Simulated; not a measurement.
## HfIN (layers cut from the bulk crystal): band gap by G0W0 on PBEsol

How far does one-shot GW move the PBEsol gap of HfIN (layers cut from the bulk crystal)?

Main program and level: unnamed code; PBEsol, then G0W0 on it, plane waves, PAW.

## Step 1: Starting point

The cell holds 6 atoms: 2 I, 2 Hf and 2 N. Its edges and angles: a = 3.693 Å, b = 3.693 Å, c = 41.000 Å, α = 90.0°, β = 90.0°, γ = 120.0°. It derives from HfIN. Vacuum lies along c.

The start is a generated structure, not a measured one. In the band run's own cell and settings the largest force is 0.11 eV/Å. Spin-orbit coupling is left out unless a step names it. The Coulomb interaction is cut off across the vacuum.

The logs state that the PAW files were generated under PBE.

## Step 2: Relaxation

The structure is relaxed first.

This step: DFT, PBEsol-D3(BJ), plane waves, PAW; PAW set soft_1.

Contents of input.yaml:

```yaml
crystal:
  lattice:
    - [3.6927611012, 0.0, 0.0]
    - [-1.8463805506, 3.1980249237, 0.0]
    - [0.0, 0.0, 41.0]
  atoms:
    - { symbol: I, position: [0.60695307, 0.39304693, 0.4156483435] }
    - { symbol: Hf, position: [0.27361974, 0.72638026, 0.4692955743] }
    - { symbol: "N", position: [0.94028641, 0.05971359, 0.4789245926] }
    - { symbol: "N", position: [0.27361974, 0.72638026, 0.5210754074] }
    - { symbol: Hf, position: [0.94028641, 0.05971359, 0.5307044257] }
    - { symbol: I, position: [0.60695307, 0.39304693, 0.5843516565] }
  periodic: [true, true, false]
kpoints:
  mp_grid: { grid: [6, 6, 1] }
hamiltonian:
  xc: pbesol
  dispersion: d3bj
  pseudopotentials: { kind: paw, paw: { folder: soft_1 }, xc_functional: pbe }
scf:
  occupations: { method: fermi_dirac, width: 0.02 }
relax:
  f_tol: 0.01
  max_steps: 100
  cell: {}
```

Launch:

```bash
> dft run input.yaml --threads 2 --pin off --max-ram 92160MiB --backend cuda --events-out ev --progress --plain --runs-dir out --devices 1 --max-vram 13GiB
```

Numbers of over 12 decimals in the logs are rounded to 6 here.

Log:

```text
GPUs: using 1 of 1 available (devices: 1).
Engine: dft, x86_64-unknown-linux-gnu
Pseudopotentials: kind: paw
Pseudopotential: I, paw, valence charge 17, recommended cutoff 420 eV (normal), soft_1/I.paw
Pseudopotential: Hf, paw, valence charge 26, recommended cutoff 420 eV (normal), soft_1/Hf.paw
Pseudopotential: N, paw, valence charge 5, recommended cutoff 420 eV (normal), soft_1/N.paw
Functional definition: PBEsol
  exchange = pbesol_x
  correlation = pbesol_c
device memory: the entry about to start is reckoned to put 3.4 GiB on a device that reports 54.3 GiB free (of which the cap on the GPU budget leaves the run 13.0 GiB)
GPU FFT provider: cuFFT
GPU libraries: cuBLAS 13.8.2, cuFFT 12.4.0, cuSOLVER 12.3.4
Crystal: 6 atoms, lattice volume = 484.191 Å³
Basis set: ecut = 420 eV, 9497 PW (Γ), exchange–correlation on 50×50×576 points (8 copies of the dense FFT grid, shifted against one another)
Bands: 58, of which v1, the nominal top of the filled ones, is band 48 counted from 1 (47 counted from 0)
Symmetry: 12 space group operations
Space group: P-3m1 (ITA 164), of the structure as read, at distance tolerance 7.9e-5 Å
k-points: 7 of 36
Non-local potential: I, projectors of the file, l = 0: 2, l = 1: 2, l = 2: 2, l = 3: 1
Non-local potential: Hf, projectors of the file, l = 0: 3, l = 1: 2, l = 2: 2, l = 3: 3
Non-local potential: N, projectors of the file, l = 0: 2, l = 1: 2, l = 2: 1
PAW form: soft (Blöchl's): semilocal exchange-correlation on the pseudo side does not see the compensation charge
PAW frozen core: I, regenerated for the run's functional, and the local potential with it (the file was generated under x = pbe(κ = 0.804, μ = 0.219515), c = pbe(β = 0.066725))
PAW frozen core: Hf, regenerated for the run's functional, and the local potential with it (the file was generated under x = pbe(κ = 0.804, μ = 0.219515), c = pbe(β = 0.066725))
PAW frozen core: N, regenerated for the run's functional, and the local potential with it (the file was generated under x = pbe(κ = 0.804, μ = 0.219515), c = pbe(β = 0.066725))
PAW one-centre angular grid: I, 590 points (default); XC on 64 Gauss nodes
PAW one-centre angular grid: Hf, 590 points (default); XC on 64 Gauss nodes
PAW one-centre angular grid: N, 110 points (default); XC on 64 Gauss nodes
Initial density: superposition of atomic densities (neutral atoms: chi_scale 0, normalization atom)
Initial wavefunctions: pseudopotential atomic-orbital guess
GPU buffer pool allocated for 180000 grid points (all kernels)
GPU transforms: local potential and band sums: pruned to the plane-wave sphere, on 25×25×288
Functional: x = pbesol(κ = 0.804, μ = 0.123457), c = pbesol(β = 0.046)
SCF iter   1: F=—  HF=-46836.254382 eV  |F-HF|=—  |Δ(HF+E_count)|=         —  Δρ=5.92e-2  dr2=2.78e1  ethr=3.10e-3  ⟨swp⟩=11.4  Hψ=2183  notcnv=0  defer=1
preconditioner: auto → LDOS  [insulator: Δε(μ)=0.114 eV  Ē_g=12.746 eV  σ=0.020 eV  W_gap=0.89  n_scr=80 (ndim 8)  ℏωp=13.1 eV  f_vac=0.739  D(μ)=0.58/eV (n_scr^D=6)  ε∞_Penn≈2.1  β→1.0]
SCF iter   2: F=—  HF=-46849.836153 eV  |F-HF|=—  |Δ(HF+E_count)|=    1.36e1  Δρ=1.21e-1  dr2=1.06e2  ethr=3.10e-3  ⟨swp⟩=6.9  Hψ=1218  notcnv=0  defer=18  recentre
SCF iter   3: F=—  HF=-46829.962306 eV  |F-HF|=—  |Δ(HF+E_count)|=    1.99e1  Δρ=1.16e-2  dr2=1.12e0  ethr=3.10e-3  ⟨swp⟩=5.6  Hψ=1305  notcnv=0  defer=21
SCF iter   4: F=—  HF=-46829.742675 eV  |F-HF|=—  |Δ(HF+E_count)|=   2.20e-1  Δρ=3.83e-3  dr2=3.62e-1  ethr=1.17e-3  ⟨swp⟩=4.6  Hψ=928  notcnv=0  defer=22
SCF iter   5: F=—  HF=-46829.814992 eV  |F-HF|=—  |Δ(HF+E_count)|=   7.23e-2  Δρ=4.01e-3  dr2=8.85e-1  ethr=3.77e-4  ⟨swp⟩=6.6  Hψ=1213  notcnv=0  defer=25  recentre
SCF iter   6: F=—  HF=-46829.684669 eV  |F-HF|=—  |Δ(HF+E_count)|=   1.30e-1  Δρ=1.37e-3  dr2=4.33e-2  ethr=3.77e-4  ⟨swp⟩=5.6  Hψ=919  notcnv=0  defer=29
SCF iter   7: F=—  HF=-46829.678331 eV  |F-HF|=—  |Δ(HF+E_count)|=   6.34e-3  Δρ=7.38e-4  dr2=4.47e-3  ethr=4.51e-5  ⟨swp⟩=4.7  Hψ=782  notcnv=0  defer=26
SCF iter   8: F=—  HF=-46829.677631 eV  |F-HF|=—  |Δ(HF+E_count)|=   7.00e-4  Δρ=1.73e-4  dr2=9.25e-5  ethr=4.66e-6  ⟨swp⟩=3.4  Hψ=899  notcnv=0  defer=26
SCF iter   9: F=—  HF=-46829.677934 eV  |F-HF|=—  |Δ(HF+E_count)|=   3.03e-4  Δρ=1.01e-4  dr2=4.97e-5  ethr=9.64e-8  ⟨swp⟩=3.3  Hψ=878  notcnv=0  defer=26
SCF iter  10: F=—  HF=-46829.677955 eV  |F-HF|=—  |Δ(HF+E_count)|=   2.11e-5  Δρ=4.00e-5  dr2=6.10e-6  ethr=5.18e-8  ⟨swp⟩=3.7  Hψ=868  notcnv=0  defer=26
SCF iter  11: F=—  HF=-46829.677955 eV  |F-HF|=—  |Δ(HF+E_count)|=   3.92e-7  Δρ=9.09e-6  dr2=4.13e-7  ethr=6.36e-9  ⟨swp⟩=3.0  Hψ=830  notcnv=0  defer=26
SCF iter  12: F=-46829.677955 eV  HF=-46829.677955 eV  |F-HF|=1.51e-8  |Δ(HF+E_count)|=   2.10e-7  Δρ=2.64e-6  dr2=3.29e-8  ethr=1.04e-10  ⟨swp⟩=7.9  Hψ=2130  notcnv=0
SCF 1 converged in 12 iterations: F = -46829.677955 eV  dr2 = 3.29e-8
  greatest PAW one-centre occupation: 0.999 electrons in one spin orbital (limit 2), on the I atom at site 5 (counted from 0), in its partial waves of l = 2
relax step   1: F+E_penalty+E_count = -46829.67795527 eV  Δ(F+E_penalty+E_count) = +0.000e0 eV  max|allowed force component| = 3.018e-1 eV/Å  Δτ_max = 0.0000 Å  P = -4.304 N/m  Ω = 484.191 Å³  fix = [c, alpha, beta]  reactions: c +0.000 N/m  (12 SCF iters, dr2 threshold 1.00e-7 eV, accepted)
[...]
relax step   2: F+E_penalty+E_count = -46829.69657724 eV  Δ(F+E_penalty+E_count) = -1.862e-2 eV  max|allowed force component| = 5.145e-1 eV/Å  Δτ_max = 0.1010 Å  P = +0.893 N/m  Ω = 472.002 Å³  energy of the carried Pulay correction = +2.851e-3 eV  fix = [c, alpha, beta]  reactions: c +0.000 N/m  (8 SCF iters, dr2 threshold 6.00e-7 eV, accepted)
[...]
relax step   3: F+E_penalty+E_count = -46829.73240612 eV  Δ(F+E_penalty+E_count) = -3.583e-2 eV  max|allowed force component| = 1.180e-1 eV/Å  Δτ_max = 0.0784 Å  P = -0.020 N/m  Ω = 471.209 Å³  energy of the carried Pulay correction = +3.039e-3 eV  fix = [c, alpha, beta]  reactions: c -0.000 N/m  (7 SCF iters, dr2 threshold 6.00e-7 eV, accepted)
[...]
relax step   4: F+E_penalty+E_count = -46829.73354748 eV  Δ(F+E_penalty+E_count) = -1.141e-3 eV  max|allowed force component| = 3.291e-2 eV/Å  Δτ_max = 0.0058 Å  P = -0.131 N/m  Ω = 471.404 Å³  energy of the carried Pulay correction = +2.993e-3 eV  fix = [c, alpha, beta]  reactions: c -0.000 N/m  (5 SCF iters, dr2 threshold 6.00e-7 eV, accepted)
[...]
relax step   5: F+E_penalty+E_count = -46829.73383004 eV  Δ(F+E_penalty+E_count) = -2.826e-4 eV  max|allowed force component| = 1.014e-2 eV/Å  Δτ_max = 0.0026 Å  P = -0.013 N/m  Ω = 470.789 Å³  energy of the carried Pulay correction = +3.139e-3 eV  fix = [c, alpha, beta]  reactions: c -0.000 N/m  (6 SCF iters, dr2 threshold 6.77e-8 eV, accepted)
[...]
relax step   6: F+E_penalty+E_count = -46829.73384555 eV  Δ(F+E_penalty+E_count) = -1.550e-5 eV  max|allowed force component| = 2.511e-3 eV/Å  Δτ_max = 0.0005 Å  P = +0.012 N/m  Ω = 470.747 Å³  energy of the carried Pulay correction = +3.149e-3 eV  fix = [c, alpha, beta]  reactions: c +0.000 N/m  (5 SCF iters, dr2 threshold 6.43e-9 eV, accepted)
[...]
relax step   7: F+E_penalty+E_count = -46829.73118158 eV  Δ(F+E_penalty+E_count) = +2.664e-3 eV  max|allowed force component| = 2.563e-3 eV/Å  Δτ_max = 0.0000 Å  P = -0.030 N/m  Ω = 470.747 Å³  fix = [c, alpha, beta]  reactions: c -0.000 N/m  stress off target by 3.00e-2 N/m on what of the cell is left free  SCF on the basis re-selected at this cell (its energy is not comparable with the rows above)  (8 SCF iters)
basis re-selected at this cell: Δ(F+E_penalty+E_count) = +2.664e-3 eV, ΔP = -0.042 N/m vs the last step (what re-selecting the basis moved, of the pressure what is left beyond the Pulay correction that the steps carried, after the strain that the cell walked since its last selection, with what the two solves' SCF thresholds leave and, on support functions, any second-order correction that the steps lacked; it is no m [...]
SCF converged after 8 iterations
Free energy (F): -46829.731182 eV
Harris-Foulkes:  -46829.731182 eV  (|F-HF|=5.24e-10)
Internal energy: -46829.731182 eV  (E = F + TS)
E sigma→0 (E₀):  -46829.731182 eV
Fermi energy:    -4.469885 eV
--- Per-component energies (eV) ---
  E_band       = -2502.365029
  E_kinetic    = 1393.744208
  E_local      = -569250.336105  (includes V_loc(G=0)·N_el)
  E_nonlocal   = 443.394958
  E_hartree    = 283310.476090
  E_xc         = -862.969164
  E_vxc        = -883.240556  (∫ρ·V_xc dr)
  E_paw        = -24809.380189  (= ΣΔE_a)
  E_vpaw       = -826.876474  (= ΣTr[D̂ρ^β])
  E_aug_tail   = -0.003148  (compensation charges beyond the density's cutoff)
  E_ewald      = 262943.558134
  E_disp       = -1.598547  (pairwise vdW)
  E_core_change = 3.382582  (= ΣΔE_core)
  E_smearing   = -0.000000  (= −TS)
  E_closure    = 0.000000  (closes the sum)
  Σ components = -46829.731182   (vs F -46829.731182, Δ=0.00e0)
--- Forces (eV/Å), atoms counted from 1 ---
  atom   1  I      0.00000000    -0.00000000    -0.00036408
  atom   2  Hf     0.00000000    -0.00000000    -0.00256322
  atom   3  N      0.00000000     0.00000000     0.00213041
  atom   4  N      0.00000000    -0.00000000    -0.00213041
  atom   5  Hf    -0.00000000     0.00000000     0.00256322
  atom   6  I      0.00000000     0.00000000     0.00036408
  max |Σ_I F_I| component: 4.16e-17 eV/Å
--- 2D stress c σ (N/m, compression-positive) ---
       -0.030013       0.000000       0.000000
       -0.000000      -0.030013       0.000000
        0.000000       0.000000      -0.000000
  P = ½ c Tr σ = -0.0300 N/m
--- Band table (eV; the first three rows and the last of 7) ---
  k-point 0: bands = [... 44 lower, -5.0645, -5.0645, -4.9121, -4.9121, -2.8013, -2.7281, -2.7281, -1.5990 (-1.5990°), ... 6 higher]
  k-point 1: bands = [... 44 lower, -6.5985, -5.6847, -5.6311, -5.3574, -2.5663, -2.4348, -1.9230, -1.2077 (-1.2076°), ... 6 higher]
  k-point 2: bands = [... 44 lower, -7.3323, -6.3527, -6.3359, -6.0690, -2.2285, -2.1818, -1.7970, -1.1926, ... 6 higher]
  k-point 6: bands = [... 44 lower, -8.0793, -7.2516, -7.2516, -6.2043, -4.0277, -2.7021, -1.4469, -1.4469, ... 6 higher]
  ° read free of the cell's end (the report's vacuum.weakly_bound_levels)
--- Relaxed structure (6 steps of the walk, 6 accepted, 1 SCFs on fresh bases) ---
  F+E_penalty+E_count = -46829.73118158 eV   max|allowed force component| = 2.563e-3 eV/Å   (the final SCF, on the basis selected at the relaxed cell)
  cell:  # Å, volume = 470.7470 Å³
    - [3.641133, 0.0, 0]
    - [-1.820566, 3.153314, 0]
    - [0, 0, 41.0]
  atoms:
    - { symbol: I, position: [0.606953, 0.393047, 0.416195] }
    - { symbol: Hf, position: [0.27361974, 0.72638026, 0.469157] }
    - { symbol: N, position: [0.940286, 0.059714, 0.478810] }
    - { symbol: N, position: [0.27361974, 0.72638026, 0.521190] }
    - { symbol: Hf, position: [0.940286, 0.059714, 0.530843] }
    - { symbol: I, position: [0.606953, 0.393047, 0.583805] }
```

It took 24 s on 1 × NVIDIA H100 80GB HBM3 (shared by 6 runs) with 2 threads of AMD EPYC 7R13 (Zen 3), shared host; peak memory 1.1 GiB; 24 s of CPU time.

Step by step:

```tsv
step	energy less that of the first step (eV)	largest force component (eV/Å)	volume (Å³)
1	0.0000	0.3018	484.19
2	-0.0186	0.5145	472.00
3	-0.0545	0.1180	471.21
4	-0.0556	0.0329	471.40
5	-0.0559	0.0101	470.79
6	-0.0559	0.0025	470.75
7*	-0.0532	0.0026	470.75
```

Relaxation steps marked * repeat the geometry before them on a plane-wave basis chosen anew for their cell, so energy and pressure can jump there.

Forces are held to the 12 operations that the run works with; a distortion that breaks them can't arise in this run.

```tsv
cell as run	before	after	change
a (Å)	3.693	3.641	-1.4 %
b (Å)	3.693	3.641	-1.4 %
```

The atoms that moved most (Å, along periodic axes as changes of fractional coordinates times the final cell, across vacuum about the mean position):

```tsv
atom	dx	dy	dz	length
I1	0.000	0.000	0.022	0.022
I6	0.000	0.000	-0.022	0.022
Hf5	0.000	0.000	0.006	0.006
Hf2	0.000	0.000	-0.006	0.006
```

Final coordinates:

```xyz
6
Lattice="3.6411 0.0000 0.0000 -1.8206 3.1533 0.0000 0.0000 0.0000 41.0000" Properties=species:S:1:pos:R:3
I     1.4944    1.2394   17.0640
Hf   -0.3261    2.2905   19.2354
N     3.3150    0.1883   19.6312
N    -0.3261    2.2905   21.3688
Hf    3.3150    0.1883   21.7646
I     1.4944    1.2394   23.9360
```

The program's warnings for this run: band table not solved further.

## Step 3: Bands along the symmetry lines

Levels along a band path and on the mesh show where this functional puts the band edges.

This step: DFT, PBEsol, plane waves, PAW; PAW set soft_1.

The cell differs from the one that the last finished run ended in (c 41.000 → 36.900 Å).

Contents of input.yaml:

```yaml
crystal:
  lattice:
    - [3.6411327964, 0.0, 0.0]
    - [-1.8205663982, 3.1533135003, 0.0]
    - [0.0, 0.0, 36.9]
  atoms:
    - { symbol: I, position: [0.6069530733, 0.3930469267, 0.406882821] }
    - { symbol: Hf, position: [0.27361974, 0.72638026, 0.4657295367] }
    - { symbol: "N", position: [0.9402864067, 0.0597135933, 0.4764556396] }
    - { symbol: "N", position: [0.27361974, 0.72638026, 0.5235443604] }
    - { symbol: Hf, position: [0.9402864067, 0.0597135933, 0.5342704633] }
    - { symbol: I, position: [0.6069530733, 0.3930469267, 0.593117179] }
  periodic: [true, true, false]
kpoints:
  mp_grid: { grid: [6, 6, 1] }
  band_path:
    path:
      - [0, 0, 0]
      - [0.5, 0, 0]
      - [0.3333333333333, 0.3333333333333, 0]
      - [0, 0, 0]
    npoints: 10
hamiltonian:
  xc: pbesol
  pseudopotentials: { kind: paw, paw: { folder: soft_1 }, xc_functional: pbe }
scf:
  occupations: { method: fermi_dirac, width: 0.02 }
  n_extra_bands: 6
output:
  eigenvalues: true
  forces: true
  stress: true
  write_density: true
  write_potential: true
  elf: true
  volumetric_format: npy
```

Log:

```text
[...]
GPUs: using 1 of 1 available (devices: 1).
[...]
GPU FFT provider: cuFFT
GPU libraries: cuBLAS 13.8.2, cuFFT 12.4.0, cuSOLVER 12.3.4
Crystal: 6 atoms, lattice volume = 423.672 Å³
Basis set: ecut = 420 eV, 8163 PW (Γ), exchange–correlation on 50×50×500 points (8 copies of the dense FFT grid, shifted against one another)
Bands: 54, of which v1, the nominal top of the filled ones, is band 48 counted from 1 (47 counted from 0)
Symmetry: 12 space group operations
[...]
k-points: 7 of 36
[...]
GPU buffer pool allocated for 156250 grid points (all kernels)
[...]
SCF iter   1: F=—  HF=-46834.827197 eV  |F-HF|=—  |Δ(HF+E_count)|=         —  Δρ=6.36e-2  dr2=2.88e1  ethr=3.10e-3  ⟨swp⟩=11.6  Hψ=2025  notcnv=0
[...]
SCF iter  13: F=-46828.132770 eV  HF=-46828.132770 eV  |F-HF|=1.24e-8  |Δ(HF+E_count)|=   7.89e-9  Δρ=2.47e-6  dr2=1.99e-8  ethr=1.04e-10  ⟨swp⟩=29.3  Hψ=4872  notcnv=0
SCF 1 converged in 13 iterations: F = -46828.132770 eV  dr2 = 1.99e-8
[...]
NSCF: frozen V_eff on 31 k-points
SCF converged after 13 iterations
Free energy (F): -46828.132770 eV
[...]
Internal energy: -46828.132770 eV  (E = F + TS)
E sigma→0 (E₀):  -46828.132770 eV
Fermi energy:    -4.469896 eV
[...]
--- Forces (eV/Å), atoms counted from 1 ---
  atom   1  I      0.00000000     0.00000000    -0.11063323
  atom   2  Hf    -0.00000000     0.00000000    -0.05135812
  atom   3  N      0.00000000    -0.00000000    -0.00959430
  atom   4  N      0.00000000     0.00000000     0.00959430
  atom   5  Hf    -0.00000000    -0.00000000     0.05135812
  atom   6  I      0.00000000    -0.00000000     0.11063323
  max |Σ_I F_I| component: 6.48e-17 eV/Å
--- 2D stress c σ (N/m, compression-positive) ---
        2.251721       0.000000       0.000000
        0.000000       2.251721       0.000000
        0.000000       0.000000       0.000000
  P = ½ c Tr σ = 2.2517 N/m
--- Band table (eV; the first three rows and the last of 7) ---
  k-point 0: bands = [... 44 lower, -5.0645, -5.0645, -4.9121, -4.9121, -2.8013, -2.7281, -2.7281, -1.5991, ... 2 higher]
  k-point 1: bands = [... 44 lower, -6.5986, -5.6847, -5.6311, -5.3575, -2.5663, -2.4348, -1.9230, -1.2076, ... 2 higher]
  k-point 2: bands = [... 44 lower, -7.3323, -6.3528, -6.3359, -6.0691, -2.2285, -2.1818, -1.7971, -1.1927, ... 2 higher]
  k-point 6: bands = [... 44 lower, -8.0793, -7.2516, -7.2516, -6.2044, -4.0277, -2.7021, -1.4469, -1.4469, ... 2 higher]
```

Elapsed: 14 s, on 1 × NVIDIA H100 80GB HBM3 (shared by 6 runs) with 2 threads; peak memory 1.1 GiB; 11 s of CPU time.

In the SCF lines HF is the Harris–Foulkes energy and dr2 the Hartree energy of the density residual, in eV; the loop may stop once dr2 is under the threshold and the program's other checks hold. Hψ counts applications of the Hamiltonian.

This step gave:

```yaml
filled_bands: 48
gap: 0.8845 eV
valence_top_at: Γ
conduction_bottom_at: K
least_direct_gap: 2.111 eV
cell_height: 36.9 Å
thickness_between_outer_atoms: 6.872 Å
ionisation_potential_top_face: 4.912 eV
electron_affinity_top_face: 4.028 eV
```

Over mesh and path the gap is 0.884 eV, from k = Γ to k = (0.333, 0.333, 0.000). The least direct gap found is 2.111 eV, at k = Γ.

Electronic bands along the path, in eV, zero at the top of the highest nominally filled band:

```tsv
point	band 45	band 46	band 47	band 48	band 49	band 50	band 51	band 52
Γ	-0.15	-0.15	0.00	0.00	2.11	2.18	2.18	3.31
halfway	-2.47	-1.16	-1.12	-0.82	2.50	2.62	3.41	3.88
M	-2.01	-1.72	-1.62	-1.52	1.97	2.89	3.20	3.41
halfway	-2.69	-1.98	-1.83	-1.50	1.29	2.64	3.31	3.42
K	-3.17	-2.34	-2.34	-1.29	0.88	2.21	3.47	3.47
halfway	-2.43	-1.93	-1.30	-1.06	2.31	2.89	3.36	3.54
Γ	-0.15	-0.15	0.00	0.00	2.11	2.18	2.18	3.31
```

ELF in the ca plane at fractional y = 0.060, with atoms of N and Hf within 0.2 Å of it. It is the smooth field of the valence electrons, not physical close to the nuclei.

Ten even steps from '0' (0.00) to '9' (0.85), each cell a mean:
```
00000000000000000000000487249469998301000000
00000000000000000111110379788348996212211000
00000000000000012345431147886214652135554210
00000000000000135777774112332122211367877641
00000000000000257888886111101356421478888863
00000000000001257888886212101367632477788863
00000000000000247888885111111244321478888752
00000000000000124677763123553112221257776531
00000000000000001233321258997225873124432100
00000000000000000000000388579459997211110000
```
Columns run along c (16.0 Å, from fractional 0.22 to 0.65 of the cell), rows up along a (3.6 Å). Atoms in or near the plane, at fractional coordinates: N at (0.48, 0.94), Hf at (0.53, 0.94).

Electrostatic potential energy in the ca plane at fractional y = 0.060, with atoms of N and Hf within 0.2 Å of it. With pseudopotentials it is smooth inside the atoms' cores, unlike the true potential.

Ten even steps from '0' (-37 eV) to '9' (0 eV), each cell a mean:
```
99999999999600045013016899999999999999999999
99999999999820266100026899999999999999999999
99999999999876787521257899999999999999999999
99998878888777888766778887899999999999999999
99998767887666789888888866789999999999999999
99998656787656789988998865689999999999999999
99998767887666789888888876789999999999999999
99999888888877888755578888899999999999999999
99999999999864687410147899999999999999999999
99999999999710066101016899999999999999999999
```
Columns run along c (16.0 Å, from fractional 0.35 to 0.78 of the cell; values clipped at the 3rd and 97th percentile), rows up along a (3.6 Å). Atoms in or near the plane, at fractional coordinates: N at (0.48, 0.94), Hf at (0.53, 0.94).

(Part 1 of 2 ends here.)

[Paths, hosts, dates, memory and timing lines, banners, echoed tables and standing remarks are left out of the program output.]

[Logs are printed without paths, hosts, clocks, repeated set-up lines and the standing remarks that a program may print on its own settings, such as how far it seeks lower states.]

[Runs of the session that timed out or met a known fault of the program may be left out.]

[Cells called generated may have been cut or substituted from an entry of the Crystallography Open Database or the Materials Project.]

[Hosts, paths, dates, database ids (printed as entryN), source tags and the programs' standing remarks are cut or masked in the printed files.]
